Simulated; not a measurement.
# Elastic response of Pnnm (COD entry) AlH3, size series (96 atoms), part 3 of 3

Aim: relax Pnnm (COD entry) AlH3, size series (96 atoms), then change its volume and shape to read moduli from the stress.

Kohn-Sham DFT, PBE, PAW (set soft_2), plane waves.

The cell: 24 Al and 72 H. The Brillouin zone is sampled at Γ only.

So far. Step 11 (Compressed by 1 % along x): The relaxation converged after 2 steps, 0.0149 eV below its start, with a largest force component of 0.014 eV/Å. Step 11 (Compressed by 1 % along x): Compressed by 1 % along x: the energy stands 0.0284 eV above that of the reference, at a pressure of 0.465 GPa.

## 12. Sheared by 2 % in xy

A shear of the relaxed cell gives the modulus that volume changes can't reach.

Input file input.yaml:

```yaml
crystal:
  lattice:
    - [10.99402, 0.10994, 0.0]
    - [0.0728, 7.27994, 0.0]
    - [0.0, 0.0, 11.72451]
  atoms:
    [... the 96 atom lines of step 5 ...]
kpoints:
  mp_grid: { grid: [1, 1, 1] }
hamiltonian:
  xc: pbe
scf:
  occupations: { method: fixed }
output:
  forces: true
  eigenvalues: true
  stress: true
relax:
  f_tol: 0.05
  max_steps: 70
```

Launch:

```sh
$ dft run input.yaml --threads 4 --pin off --max-ram 8192MiB --backend cpu --events-out ev --progress --plain --runs-dir out
```

Numbers of over 12 decimals in the logs are rounded to 6 here.

The program printed:

```text
[...]
Crystal: 96 atoms, lattice volume = 938.287 Å³
Basis set: ecut = 420 eV, 18341 PW (Γ), exchange–correlation on 150×100×160 points (8 copies of the dense FFT grid, shifted against one another)
Bands: 168, of which v1, the nominal top of the filled ones, is band 72 counted from 1 (71 counted from 0)
Symmetry: 16 space group operations
[...]
k-points: 1
[...]
SCF iter   1: F=—  HF=-14041.938561 eV  |F-HF|=—  |Δ(HF+E_count)|=         —  Δρ=2.80e-3  dr2=9.92e-2  ethr=1.77e-3  ⟨swp⟩=5.0  Hψ=598  notcnv=0  defer=92
[...]
SCF iter   6: F=-14041.918940 eV  HF=-14041.918940 eV  |F-HF|=5.81e-8  |Δ(HF+E_count)|=   2.21e-6  Δρ=1.75e-6  dr2=4.48e-8  ethr=8.77e-10  ⟨swp⟩=16.0  Hψ=1541  notcnv=0
SCF 1 converged in 6 iterations: F = -14041.918940 eV  dr2 = 4.48e-8
[...]
relax step   1: F+E_penalty+E_count = -14041.91893958 eV  Δ(F+E_penalty+E_count) = +0.000e0 eV  max|allowed force component| = 1.087e-1 eV/Å  Δτ_max = 0.0000 Å  (6 SCF iters, dr2 threshold 6.25e-5 eV, accepted)
[...]
SCF iter   6: F=-14041.942123 eV  HF=-14041.942123 eV  |F-HF|=6.80e-9  |Δ(HF+E_count)|=   1.88e-7  Δρ=7.30e-7  dr2=8.70e-9  ethr=6.94e-11  ⟨swp⟩=11.0  Hψ=1010  notcnv=0
SCF 2 converged in 6 iterations: F = -14041.942123 eV  dr2 = 8.70e-9
[...]
relax step   2: F+E_penalty+E_count = -14041.94212277 eV  Δ(F+E_penalty+E_count) = -2.318e-2 eV  max|allowed force component| = 2.362e-2 eV/Å  Δτ_max = 0.0186 Å  (6 SCF iters, accepted)
SCF converged after 6 iterations
Free energy (F): -14041.942123 eV
[...]
Internal energy: -14041.942123 eV  (E = F + TS)
E sigma→0 (E₀):  -14041.942123 eV
Fermi energy:    0.526839 eV
[...]
--- Forces (eV/Å), atoms counted from 1 ---
  atom   1  Al     0.00000000    -0.00000000    -0.00000000
  atom   2  Al     0.00000000     0.00000000    -0.00000000
  atom   3  Al     0.01069627    -0.01407855     0.00000000
  atom   4  Al    -0.01069627     0.01407855     0.00000000
  atom   5  Al     0.01346789     0.00988016    -0.00000000
  atom   6  Al    -0.01346789    -0.00988016     0.00000000
  atom   7  H      0.00000000     0.00000000     0.00000000
  atom   8  H      0.00000000     0.00000000     0.00000000
  atom   9  H     -0.00284767    -0.00203638    -0.00542800
  atom  10  H      0.00284767     0.00203638    -0.00542800
  atom  11  H     -0.00215595     0.00185038    -0.00454820
  atom  12  H      0.00215595    -0.00185038    -0.00454820
  atom  13  H      0.00284767     0.00203638     0.00542800
  atom  14  H     -0.00284767    -0.00203638     0.00542800
[...]
atom  95  H     -0.00307293    -0.00016404     0.00000000
  atom  96  H      0.00307293     0.00016404     0.00000000
  max |Σ_I F_I| component: 3.13e-17 eV/Å
--- Stress (GPa, compression-positive) ---
       -0.000532      -0.672137      -0.000000
       -0.672140      -0.007115       0.000000
        0.000000      -0.000000       0.002107
  P = ⅓ Tr σ = -0.0018 GPa (-0.018 kbar)
--- Band table (eV) ---
[...]
--- Relaxed structure (2 steps of the walk, 2 accepted, 0 SCFs on fresh bases) ---
  F+E_penalty+E_count = -14041.94212277 eV   max|allowed force component| = 2.362e-2 eV/Å
  atoms:
    - { symbol: Al, position: [0, 0, 0.25] }
    - { symbol: Al, position: [0.25, 0.5, 0] }
    - { symbol: Al, position: [0.394335, 0.084576, 0] }
    - { symbol: Al, position: [0.105665, 0.915424, 0] }
[...]
- { symbol: H, position: [0.591346, 0.195735, 0.75] }
```

Elapsed: 2.7 s, on 4 threads of AMD EPYC 9R45, shared host; peak memory 0.87 GiB; 9.3 s of CPU time.

The relaxation converged after 2 steps, 0.0232 eV below its start, with a largest force component of 0.024 eV/Å.

Sheared by 2 % in xy: the energy stands 0.0439 eV above that of the reference, at a pressure of -0.00185 GPa.

## 13. Pressure against volume

Atoms are relaxed at each volume, in the scaled cell.

```
volume change (%)  volume (Å³/atom)  energy change (meV/atom)  pressure (GPa)  largest move on relaxing (Å)  bonds  gap (eV)
              -10             8.797                     14.98            5.28                          0.08    144                3.77
               -6             9.188                      5.09            2.91                          0.05    144                3.67
               -3             9.482                      1.26            1.40                          0.02    144                3.55
               +0             9.775                      0.00           -0.01                             -    144                3.42
               +3            10.068                      1.18           -1.19                          0.02    144                3.30
               +6            10.361                      4.45           -2.32                          0.04    144                3.19
```

## 14. Uniaxial strain and shear

Stress (GPa, compression positive) less that of the relaxed cell, atoms relaxed:

```
                   strain      xx      yy      zz      xy  energy change (meV/atom)
 stretched by 1 % along x  -0.872  -0.393  -0.079   0.000                      0.29
compressed by 1 % along x   0.929   0.414   0.078   0.000                      0.30
     sheared by 2 % in xy   0.009   0.009   0.002  -0.672                      0.46
```

## 15. What came out

The bulk modulus, from the slope of pressure against ln V over the three points nearest the relaxed volume, is 43.2 GPa; a quadratic over all points gives a pressure derivative of about 2.9. The gap goes from 3.77 eV at the smallest volume to 3.19 eV at the largest, -3.6 eV per unit of ln V by a straight line, on the run's k-points. In the Cartesian axes of the cell, finite differences give C11 = 90.0, C12 = 40.4, C13 = 7.85 and C66 = 33.6 GPa (the shear of 2 % is the engineering strain, εxy = 0.01).

**Limits.** Strains are finite and relaxations stop at the force tolerance of the input, which can leave moduli too stiff; they are those of a static cell at zero temperature. Volumes are changed with the cell's shape held, so in an anisotropic solid the modulus lies over the one under free hydrostatic load. The program notes that the SCF threshold of the relaxations is loose for the stress.

The DFT runs together took 36 s of wall time.

[Logs are printed without paths, hosts, clocks, repeated set-up lines and the standing remarks that a program may print on its own settings, such as how far it seeks lower states.]

[Hosts, paths, dates, database ids (printed as entryN), source tags and the programs' standing remarks are cut or masked in the printed files.]
